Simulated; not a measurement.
# LiF (Griceite): the band gap under zero-point and thermal motion

Aim: by how much do lattice vibrations shift the gap of LiF (Griceite) at 0 K and on heating?

Calculated with an electronic-structure code; DFT LDA, scalar-relativistic, plane waves, PAW.

## 1. The starting structure

The structure is cubic, space group Fm-3m (No. 225). The conventional cell has a = 4.028 Å, b = 4.028 Å, c = 4.028 Å, α = 90.00°, β = 90.00°, γ = 90.00°. Nearest to Li lie 6 F at 2.01 Å. Nearest to F lie 6 Li at 2.01 Å. Farther neighbours and most contacts between anions are not listed.

Coordinates:

```cif
data_structure
_symmetry_space_group_name_H-M 'Fm-3m'
_symmetry_Int_Tables_number 225
_cell_length_a 4.0280
_cell_length_b 4.0280
_cell_length_c 4.0280
_cell_angle_alpha 90.000
_cell_angle_beta 90.000
_cell_angle_gamma 90.000
_cell_volume 65.35
loop_
_atom_site_label
_atom_site_type_symbol
_atom_site_symmetry_multiplicity
_atom_site_Wyckoff_symbol
_atom_site_fract_x
_atom_site_fract_y
_atom_site_fract_z
_atom_site_occupancy
Li1 Li 4 a 0.00000 0.00000 0.00000 1
F1 F 4 b 0.50000 0.00000 0.00000 1
```

## 2. Run at the given cell

The cell keeps its given size, so that the results do not carry the functional's error in volume. Symmetry or small forces leave the ions in place.

input.yaml

```yaml
crystal:
  lattice:
    - [0.0, 2.014, 2.014]
    - [2.014, 0.0, 2.014]
    - [2.014, 2.014, 0.0]
  atoms:
    - { symbol: Li, position: [0.0, 0.0, 0.0] }
    - { symbol: F, position: [0.5, 0.5, 0.5] }
kpoints:
  mp_grid: { grid: [10, 10, 10] }
hamiltonian:
  xc: lda
scf:
  occupations: { method: gaussian, width: 0.02 }
output:
  forces: true
  stress: true
  eigenvalues: true
  populations: true
```

The run is started by

```bash
$ dft run input.yaml --threads 4 --pin off --max-ram 16384MiB --backend cpu --events-out ev --progress --plain --runs-dir out
```

Numbers of over 12 decimals in the logs are rounded to 6 here.

The log of the run:

```text
Engine: dft, x86_64-unknown-linux-gnu
Pseudopotentials: kind: paw
Pseudopotential: Li, paw, valence charge 3, recommended cutoff 420 eV (normal), Li.paw
Pseudopotential: F, paw, valence charge 7, recommended cutoff 420 eV (normal), F.paw
Functional definition: SPW92
  exchange = slater_x
  correlation = pw_c
Crystal: 2 atoms, lattice volume = 16.338 Å³
Basis set: ecut = 420 eV, 331 PW (Γ)
Bands: 9, of which v1, the nominal top of the filled ones, is band 5 counted from 1 (4 counted from 0)
Symmetry: 48 space group operations
Space group: Fm-3m (ITA 225), of the structure as read, at distance tolerance 2.5e-5 Å
k-points: 47 of 1000
Non-local potential: Li, projectors of the file, l = 0: 3, l = 1: 2, l = 2: 1
Non-local potential: F, projectors of the file, l = 0: 2, l = 1: 2, l = 2: 1
PAW form: soft (Blöchl's): semilocal exchange-correlation on the pseudo side does not see the compensation charge
PAW frozen core: F, regenerated for the run's functional, and the local potential with it (the file was generated under x = pbe(κ = 0.804, μ = 0.219515), c = pbe(β = 0.066725))
PAW one-centre angular grid: Li, 110 points (default); XC on 64 Gauss nodes
PAW one-centre angular grid: F, 110 points (default); XC on 64 Gauss nodes
Initial density: superposition of atomic densities (neutral atoms: chi_scale 0, normalization atom), corrected by the library's trained network
Initial wavefunctions: pseudopotential atomic-orbital guess
Functional: x = slater, c = lda
SCF iter   1: F=—  HF=-998.687102 eV  |F-HF|=—  |Δ(HF+E_count)|=         —  Δρ=2.16e-2  dr2=5.21e-2  ethr=1.77e-3  ⟨swp⟩=4.9  Hψ=2637  notcnv=0
preconditioner: auto → none  [insulator: Δε(μ)=8.616 eV  Ē_g=21.998 eV  σ=0.020 eV  W_gap=1.00  n_scr=0 (ndim 8)  ℏωp=26.0 eV  f_vac=0.000  D(μ)=0.00/eV (n_scr^D=0)  ε∞_Penn≈2.4]
SCF iter   2: F=—  HF=-998.669820 eV  |F-HF|=—  |Δ(HF+E_count)|=   1.73e-2  Δρ=1.05e-2  dr2=7.39e-3  ethr=5.21e-4  ⟨swp⟩=2.9  Hψ=1171  notcnv=0
SCF iter   3: F=—  HF=-998.666697 eV  |F-HF|=—  |Δ(HF+E_count)|=   3.12e-3  Δρ=2.04e-3  dr2=3.37e-4  ethr=7.39e-5  ⟨swp⟩=2.6  Hψ=782  notcnv=0
SCF iter   4: F=—  HF=-998.666313 eV  |F-HF|=—  |Δ(HF+E_count)|=   3.85e-4  Δρ=3.05e-4  dr2=7.03e-6  ethr=3.37e-6  ⟨swp⟩=2.0  Hψ=808  notcnv=0
SCF iter   5: F=—  HF=-998.666306 eV  |F-HF|=—  |Δ(HF+E_count)|=   6.53e-6  Δρ=2.00e-5  dr2=4.96e-8  ethr=7.03e-8  ⟨swp⟩=2.0  Hψ=470  notcnv=0
SCF iter   6: F=-998.666306 eV  HF=-998.666306 eV  |F-HF|=1.72e-11  |Δ(HF+E_count)|=   2.53e-8  Δρ=8.02e-7  dr2=5.08e-11  ethr=4.96e-10  ⟨swp⟩=1.5  Hψ=1270  notcnv=0
SCF 1 converged in 6 iterations: F = -998.666306 eV  dr2 = 5.08e-11
  greatest PAW one-centre occupation: 1.000 electrons in one spin orbital (limit 2), on the Li atom at site 0 (counted from 0), in its partial waves of l = 0
SCF converged after 6 iterations
Free energy (F): -998.666306 eV
Harris-Foulkes:  -998.666306 eV  (|F-HF|=1.72e-11)
Internal energy: -998.666306 eV  (E = F + TS)
E sigma→0 (E₀):  -998.666306 eV
Fermi energy:    5.002494 eV
--- Per-component energies (eV) ---
  E_band       = -118.868419
  E_kinetic    = 228.524079
  E_local      = -639.063340  (includes V_loc(G=0)·N_el)
  E_nonlocal   = 42.868956
  E_hartree    = 221.794572
  E_xc         = -89.571974
  E_vxc        = -116.071154  (∫ρ·V_xc dr)
  E_paw        = -206.204341  (= ΣΔE_a)
  E_vpaw       = -78.718405  (= ΣTr[D̂ρ^β])
  E_aug_tail   = 0.002175  (compensation charges beyond the density's cutoff)
  E_ewald      = -557.129686
  E_core_change = 0.113252  (= ΣΔE_core)
  E_smearing   = -0.000000  (= −TS)
  E_closure    = 0.000000  (closes the sum)
  Σ components = -998.666306   (vs F -998.666306, Δ=0.00e0)
--- Forces (eV/Å), atoms counted from 1 ---
  atom   1  Li    -0.00000000     0.00000000    -0.00000000
  atom   2  F      0.00000000     0.00000000     0.00000000
  max |Σ_I F_I| component: 2.28e-29 eV/Å
--- Stress (GPa, compression-positive) ---
       -6.459023       0.000000      -0.000000
        0.000000      -6.459023      -0.000000
       -0.000000       0.000000      -6.459023
  P = ⅓ Tr σ = -6.4590 GPa (-64.590 kbar)
--- Band table (eV; the first three rows and the last of 47) ---
  k-point 0: bands = ["-39.1192", "-18.9991", "0.5809", "0.5809", "0.5809", "9.4241", "24.0334", "24.0334", "24.0334"]
  k-point 1: bands = ["-39.1127", "-18.9596", "0.2867", "0.5576", "0.5576", "9.7103", "21.4244", "22.8203", "22.8203"]
  k-point 2: bands = ["-39.0955", "-18.8534", "-0.4178", "0.4983", "0.4983", "10.3382", "18.9743", "21.3346", "21.3346"]
  k-point 46: bands = ["-39.0317", "-18.2971", "-1.8759", "-1.2396", "-0.2488", "15.1154", "15.4256", "17.6184", "19.5756"]
--- Löwdin populations: 2 sites ---
  site symbol       q [e]
     0     Li      2.2285
     1      F      7.7075
  spilling = 0.006402 (of n_electrons = 10.000000)
```

The job ended after 0.21 s (4 threads of Intel Xeon 6975P-C (Granite Rapids), shared host; peak memory 0.32 GiB; 0.47 s of CPU time).

Numbers from this step:

```yaml
free_energy: -998.6663 eV
pressure: -6.459 GPa
energy_per_atom: -499.3332 eV
volume_per_atom: 8.169 Å³/atom
vbm_k: 0, 0, 0
cbm_k: 0, 0, 0
gap_on_the_ground_state_mesh: 8.843 eV
direct_gap_on_the_ground_state_mesh: 8.843 eV
```

At this level the gap is 8.84 eV on the k-mesh of the self-consistent run, which can miss the band edges.

## 3. Effective masses

The curvature is taken from levels at small steps around each extremum, in 13 directions and at two step lengths.

input.yaml, the sections that differ from step 2:

```yaml
scf:
  occupations: { method: gaussian, width: 0.01 }
  n_extra_bands: 8
output:
  eigenvalues: true
  eigenstates:
    kpoints:
      - [0.0, 0.0, 0.0]
      - [0.0, 0.002564304, 0.002564304]
      - [0.002564304, 0.0, 0.002564304]
      - [0.002564304, 0.002564304, 0.0]
      - [0.001813237, 0.001813237, 0.003626474]
      - [-0.001813237, 0.001813237, 0.0]
      - [0.001813237, 0.003626474, 0.001813237]
      - [-0.001813237, 0.0, 0.001813237]
      [... 98 more points cut here ...]
checkpoint:
  read: start.run
  write: ck
  compress: false
  write_wavefunctions: false
  write_every: 100000
# crystal, kpoints, hamiltonian: as in step 2
```

The log of the run:

```text
[...]
Crystal: 2 atoms, lattice volume = 16.338 Å³
Basis set: ecut = 420 eV, 331 PW (Γ)
Bands: 13, of which v1, the nominal top of the filled ones, is band 5 counted from 1 (4 counted from 0)
Symmetry: 48 space group operations
[...]
k-points: 47 of 1000
[...]
Stability of the state it starts from, as read at its close in the unpolarized treatment: not read negative (Ritz values of 1 − χ₀K, real part plus size of imaginary part, from 1.1 to 2.4, by its mixing steps under the symmetry group of the SCF that read it)
[...]
iter 1 solved again at ethr=6.52e-6 eV; its pass at ethr=3.10e-3 eV (dr2=6.52e-4 eV) is discarded
SCF iter   1: F=—  HF=-998.666306 eV  |F-HF|=—  |Δ(HF+E_count)|=         —  Δρ=4.03e-6  dr2=6.44e-10  ethr=6.52e-6  ⟨swp⟩=2.5  Hψ=4435  notcnv=0
eigensolver tolerance schedule: the retry pair's looser diagonalisation over-reported the residual by 1012096.35 of it (diagonalisation noise at an unbounded share of the residual, at the tolerance the schedule requests for it); recorded, not acted on — ethr = c·dr2/N_el stays at c = 1.0e-1
[...]
SCF iter   2: F=—  HF=-998.666306 eV  |F-HF|=—  |Δ(HF+E_count)|=   4.74e-7  Δρ=4.01e-6  dr2=8.62e-10  ethr=6.44e-12  ⟨swp⟩=4.3  Hψ=2167  notcnv=0
SCF iter   3: F=-998.666306 eV  HF=-998.666306 eV  |F-HF|=1.37e-10  |Δ(HF+E_count)|=  2.89e-10  Δρ=1.86e-6  dr2=1.33e-10  ethr=6.44e-12  ⟨swp⟩=1.0  Hψ=1560  notcnv=0
SCF 1 converged in 3 iterations: F = -998.666306 eV  dr2 = 1.33e-10
[...]
NSCF: frozen V_eff on 106 k-points
SCF converged after 3 iterations
Free energy (F): -998.666306 eV
[...]
Internal energy: -998.666306 eV  (E = F + TS)
E sigma→0 (E₀):  -998.666306 eV
Fermi energy:    5.002467 eV
[...]
--- Band table (eV; the first three rows and the last of 47) ---
  k-point 0: bands = [... 1 lower, -18.9991, 0.5808, 0.5808, 0.5808, 9.4241, 24.0334, 24.0334, 24.0334, ... 4 higher]
  k-point 1: bands = [... 1 lower, -18.9596, 0.2867, 0.5576, 0.5576, 9.7103, 21.4244, 22.8203, 22.8203, ... 4 higher]
  k-point 2: bands = [... 1 lower, -18.8534, -0.4179, 0.4983, 0.4983, 10.3382, 18.9743, 21.3346, 21.3346, ... 4 higher]
  k-point 46: bands = [... 1 lower, -18.2971, -1.8759, -1.2396, -0.2488, 15.1154, 15.4256, 17.6184, 19.5756, ... 4 higher]
```

The job ended after 0.28 s (4 threads; peak memory 0.3 GiB; 0.7 s of CPU time).

This step gave:

```yaml
gap: 8.841 eV
least_direct_gap_at_the_extrema: 8.843 eV
```

Principal masses from central differences at 0.008 and 0.03 1/Å; none where several bands meet, where no mass tensor could be fitted or where the gap at the point is too small for a parabola. Band extrema:

```
      band     point  k1      k2       k3  valleys in the zone  degeneracy  E - E_VBM (eV)  direct gap there (eV)  m1 (m_e)  m2 (m_e)  m3 (m_e)  DOS mass of one valley (m_e)  conductivity mass (m_e)  non-parabolicity (1/eV)
conduction         Γ   0       0        0                    1           1           8.841                  8.843       0.9       0.9       0.9                           0.9                      0.9                        -
   valence  Γ-K 0.15   0  0.0562  -0.0562                   12           1               0                  9.089      1.18      3.79      60.7                          6.47                     2.66                        -
```

Cartesian directions of the cell. Directional masses, by row:

```
      band     point  branch from the edge  offset from the edge (eV)  m along 100 (m_e)  m along 010 (m_e)  m along 001 (m_e)  m along 110 (m_e)  m along 101 (m_e)  m along 011 (m_e)  m along 111 (m_e)
conduction         Γ                     1                          0              0.899              0.899              0.899                0.9                0.9                0.9                0.9
   valence  Γ-K 0.15                     1                          0               3.77               2.31               2.31               2.88               2.88               1.18               1.54
   valence  Γ-K 0.15                     2                      0.069                  -               3.62               3.62                  -                  -               3.96                  -
```

The band alignment (eV, zero at the valence-band maximum):

```
                  energy (eV)
    conduction Γ         8.84
valence Γ-K 0.15         0.00
valence Γ-K 0.15        -0.07
```

The refined gap is 8.841 eV, within a few meV of the value on the ground-state mesh.

## 4. Zone-centre phonons and dielectric response

Polar scattering is set by the two dielectric constants and the longitudinal optical modes, which linear response at the zone centre gives.

input.yaml, the sections that differ from step 3:

```yaml
scf:
  occupations: { method: fixed }
output:
  eigenvalues: true
phonons:
  method: dfpt
  dielectric: true
  rigid_motions: translations
# crystal, kpoints, hamiltonian: as in step 3
# checkpoint: removed
```

The log of the run:

```text
[...]
Crystal: 2 atoms, lattice volume = 16.338 Å³
Basis set: ecut = 420 eV, 331 PW (Γ), exchange–correlation on 40×40×40 points (8 copies of the dense FFT grid, shifted against one another)
Bands: 9, of which v1, the nominal top of the filled ones, is band 5 counted from 1 (4 counted from 0)
Symmetry: 48 space group operations
k-points: 102 of 1000 (irreducible under 8 space group operations, time reversal used)
[...]
SCF iter   1: F=—  HF=-998.687123 eV  |F-HF|=—  |Δ(HF+E_count)|=         —  Δρ=2.15e-2  dr2=5.16e-2  ethr=1.77e-3  ⟨swp⟩=3.9  Hψ=4992  notcnv=0  defer=184
[...]
SCF iter   7: F=-998.666307 eV  HF=-998.666307 eV  |F-HF|=6.82e-13  |Δ(HF+E_count)|=  2.64e-11  Δρ=9.70e-8  dr2=6.31e-13  ethr=1.00e-12  ⟨swp⟩=3.1  Hψ=3279  notcnv=0
SCF 1 converged in 7 iterations: F = -998.666307 eV  dr2 = 6.31e-13
[...]
DFPT response loops at Γ: preconditioner auto → none (the input reference at scf.mixing.eps_inf says where Resta's filter doesn't serve); β = 0.50; Broyden in place of MSR1
SCF converged after 7 iterations
Free energy (F): -998.666307 eV
[...]
Internal energy: -998.666307 eV  (E = F + TS)
E sigma→0 (E₀):  -998.666307 eV
Fermi energy:    0.580854 eV
[...]
--- Band table (eV; the first three rows and the last of 102) ---
[...]
--- Phonons (Γ-DFPT): 2 representative perturbations + reference, on 102 of 1000 k-points (Σ response iterations 7) ---
  k mesh reduced under 8 symmetry operations, with k and −k counted as one. Each operation leaves every solved perturbation unchanged. A smaller set is not considered because the run solves the response to a homogeneous field
  ASR residual: 3.429e-5 → 0.000e0 eV/Å²; symmetrization residual: 2.279e-7 eV/Å²
  ASR residual per site (eV/Å²): 3.04e-6 3.43e-5
  Γ frequencies (cm⁻¹): 0.00 0.00 0.00 259.34 259.34 259.34
  ε∞ (high-frequency dielectric tensor):
        2.091450    -0.000000    -0.000000
       -0.000000     2.091450    -0.000000
       -0.000000     0.000000     2.091450
  ε⁰ (static dielectric tensor: ions relaxed, cell fixed):
       11.809796     0.000000    -0.000000
        0.000000    11.809796     0.000000
       -0.000000     0.000000    11.809796
  ε⁰ − ε∞ (ionic part):
        9.718346     0.000000    -0.000000
        0.000000     9.718346     0.000000
       -0.000000     0.000000     9.718346
  softest optical mode at Γ: 259.34 cm⁻¹; the repairs (sum rule, projections) moved no ω² at Γ by more than (0.74 cm⁻¹)²
  Born effective charges Z* (e; rows j = field, columns β = displacement):
    site 0:
         1.05035    0.00000   -0.00000
        -0.00000    1.05035    0.00000
         0.00000   -0.00000    1.05035
    site 1:
        -1.05035   -0.00000    0.00000
         0.00000   -1.05035   -0.00000
         0.00000    0.00000   -1.05035
  Z* charge neutrality: 1.674e-6 e pre-enforcement
  k-mesh period / interband length: 28.5 Å / 0.79 Å = 36.23 at k = (0.0000, 0.0000, -0.5000), direct gap 10.631 eV — 14 or more, which is no proof of convergence
  optical modes at Γ without the LO–TO term, one row a degenerate level:
      ω (cm⁻¹)  modes    IR ((D/Å)²/amu)
        259.34      3            15.0216
  optical modes at Γ + LO–TO along q̂ = [1.0000, 0.0000, 0.0000]:
      ω (cm⁻¹)  modes    IR ((D/Å)²/amu)
        259.34      2            10.0144
        616.27      1             5.0072
  optical modes at Γ + LO–TO along q̂ = [0.0000, 1.0000, 0.0000]:
      ω (cm⁻¹)  modes    IR ((D/Å)²/amu)
        259.34      2            10.0144
        616.27      1             5.0072
  optical modes at Γ + LO–TO along q̂ = [0.0000, 0.0000, 1.0000]:
      ω (cm⁻¹)  modes    IR ((D/Å)²/amu)
        259.34      2            10.0144
        616.27      1             5.0072
```

Elapsed: 1.8 s, on 4 threads; peak memory 0.4 GiB.

Numbers from this step:

```yaml
gamma_frequencies: 0, 0, 0, 259.3, 259.3, 259.3 cm⁻¹ (negative: imaginary), no LO-TO term
point_group: m-3m
```

ε∞:

```
2.09 0.00 0.00
0.00 2.09 0.00
0.00 0.00 2.09
```

ε₀ (ions relaxed, fixed cell):

```
11.81  0.00  0.00
 0.00 11.81  0.00
 0.00  0.00 11.81
```

Born charge (rows field, columns displacement) (e), principal values of the symmetric part by kind of site:

```
atom  atoms with these values    low  middle   high   mean
 Li1                        1   1.05    1.05   1.05   1.05
  F2                        1  -1.05   -1.05  -1.05  -1.05
```

In full for Li1:

```
1.05 0.00 0.00
0.00 1.05 0.00
0.00 0.00 1.05
```

Transverse modes. Infrared lines, with heights relative to the strongest:

```
position (cm⁻¹)  label  IR intensity ((D/A)^2/amu), degenerate modes summed, relative
            259    T1u                                                            100
```

No LO-TO term; unit eigenvectors of the mass-weighted matrix. The modes at Γ (shares of kinetic energy by element, %):

```
mode  frequency (cm⁻¹)  symmetry  Li %  F %
   1               0.0       T1u    27   73
   2               0.0       T1u    27   73
   3               0.0       T1u    27   73
   4             259.3       T1u    73   27
   5             259.3       T1u    73   27
   6             259.3       T1u    73   27
```

Displacements in mode 4 (259.3 cm⁻¹), the largest set to 1:
```
Li1  0.00  0.00  1.00
F2   0.00  0.00 -0.37
```

The ions raise the dielectric constant from 2.09 to 11.8, as means over the axes. At Γ itself the modes leave out the LO-TO term; with it the longitudinal polar modes lie above their transverse partners.

## 5. The crystal at rest, 2 atoms

The undisplaced cell with the same mesh and settings, so that errors cancel in the differences.

input.yaml, the sections that differ from step 4:

```yaml
scf:
  occupations: { method: gaussian, width: 0.01 }
  n_extra_bands: 8
output:
  eigenvalues: true
  eigenstates:
    kpoints:
      - [0.0, -0.056163291, 0.056163291]
      - [-0.056163291, 0.0, 0.056163291]
      - [-0.056163291, 0.056163291, 0.0]
      - [-0.056163291, -0.112326582, -0.056163291]
      - [-0.056163291, -0.056163291, -0.112326582]
      - [-0.112326582, -0.056163291, -0.056163291]
      - [0.0, 0.0, 0.0]
checkpoint:
  read: start.run
  write: ck
  compress: false
  write_wavefunctions: false
  write_every: 100000
# crystal, kpoints, hamiltonian: as in step 4
# phonons: removed
```

The log of the run:

```text
[...]
Crystal: 2 atoms, lattice volume = 16.338 Å³
Basis set: ecut = 420 eV, 331 PW (Γ)
Bands: 13, of which v1, the nominal top of the filled ones, is band 5 counted from 1 (4 counted from 0)
Symmetry: 48 space group operations
[...]
k-points: 47 of 1000
[...]
SCF iter   3: F=-998.666306 eV  HF=-998.666306 eV  |F-HF|=1.37e-10  |Δ(HF+E_count)|=  2.89e-10  Δρ=1.86e-6  dr2=1.33e-10  ethr=6.44e-12  ⟨swp⟩=1.0  Hψ=1560  notcnv=0
SCF 1 converged in 3 iterations: F = -998.666306 eV  dr2 = 1.33e-10
[...]
SCF converged after 3 iterations
Free energy (F): -998.666306 eV
[...]
Internal energy: -998.666306 eV  (E = F + TS)
E sigma→0 (E₀):  -998.666306 eV
Fermi energy:    5.002467 eV
[...]
--- Band table (eV; the first three rows and the last of 47) ---
  k-point 0: bands = [... 1 lower, -18.9991, 0.5808, 0.5808, 0.5808, 9.4241, 24.0334, 24.0334, 24.0334, ... 4 higher]
  k-point 1: bands = [... 1 lower, -18.9596, 0.2867, 0.5576, 0.5576, 9.7103, 21.4244, 22.8203, 22.8203, ... 4 higher]
  k-point 2: bands = [... 1 lower, -18.8534, -0.4179, 0.4983, 0.4983, 10.3382, 18.9743, 21.3346, 21.3346, ... 4 higher]
  k-point 46: bands = [... 1 lower, -18.2971, -1.8759, -1.2396, -0.2488, 15.1154, 15.4256, 17.6184, 19.5756, ... 4 higher]
```

Wall time 0.22 s (4 threads); peak memory 0.31 GiB; 0.46 s of CPU time.

From the run's Fermi level; bands 1 to 5 are filled. Levels at the listed points:

```
     k1       k2       k3  band 3 (eV)  band 4 (eV)  band 5 (eV)  band 6 (eV)  band 7 (eV)  band 8 (eV)
      0  -0.0562   0.0562       -4.648       -4.489        -4.42        4.669        16.84        17.48
-0.0562        0   0.0562       -4.648       -4.489        -4.42        4.669        16.84        17.48
-0.0562   0.0562        0       -4.648       -4.489        -4.42        4.669        16.84        17.48
-0.0562  -0.1123  -0.0562       -4.648       -4.489        -4.42        4.669        16.84        17.48
-0.0562  -0.0562  -0.1123       -4.648       -4.489        -4.42        4.669        16.84        17.48
-0.1123  -0.0562  -0.0562       -4.648       -4.489        -4.42        4.669        16.84        17.48
      0        0        0       -4.422       -4.422       -4.422        4.422        19.03        19.03
```

(Continued in part 2 of 5.)

[Launcher and loader lines and one remark on files are left out of these logs.]

[Logs are printed without paths, hosts, clocks, repeated set-up lines and the standing remarks that a program may print on its own settings, such as how far it seeks lower states.]

[Hosts, paths, dates, database ids (printed as entryN), source tags and the programs' standing remarks are cut or masked in the printed files.]
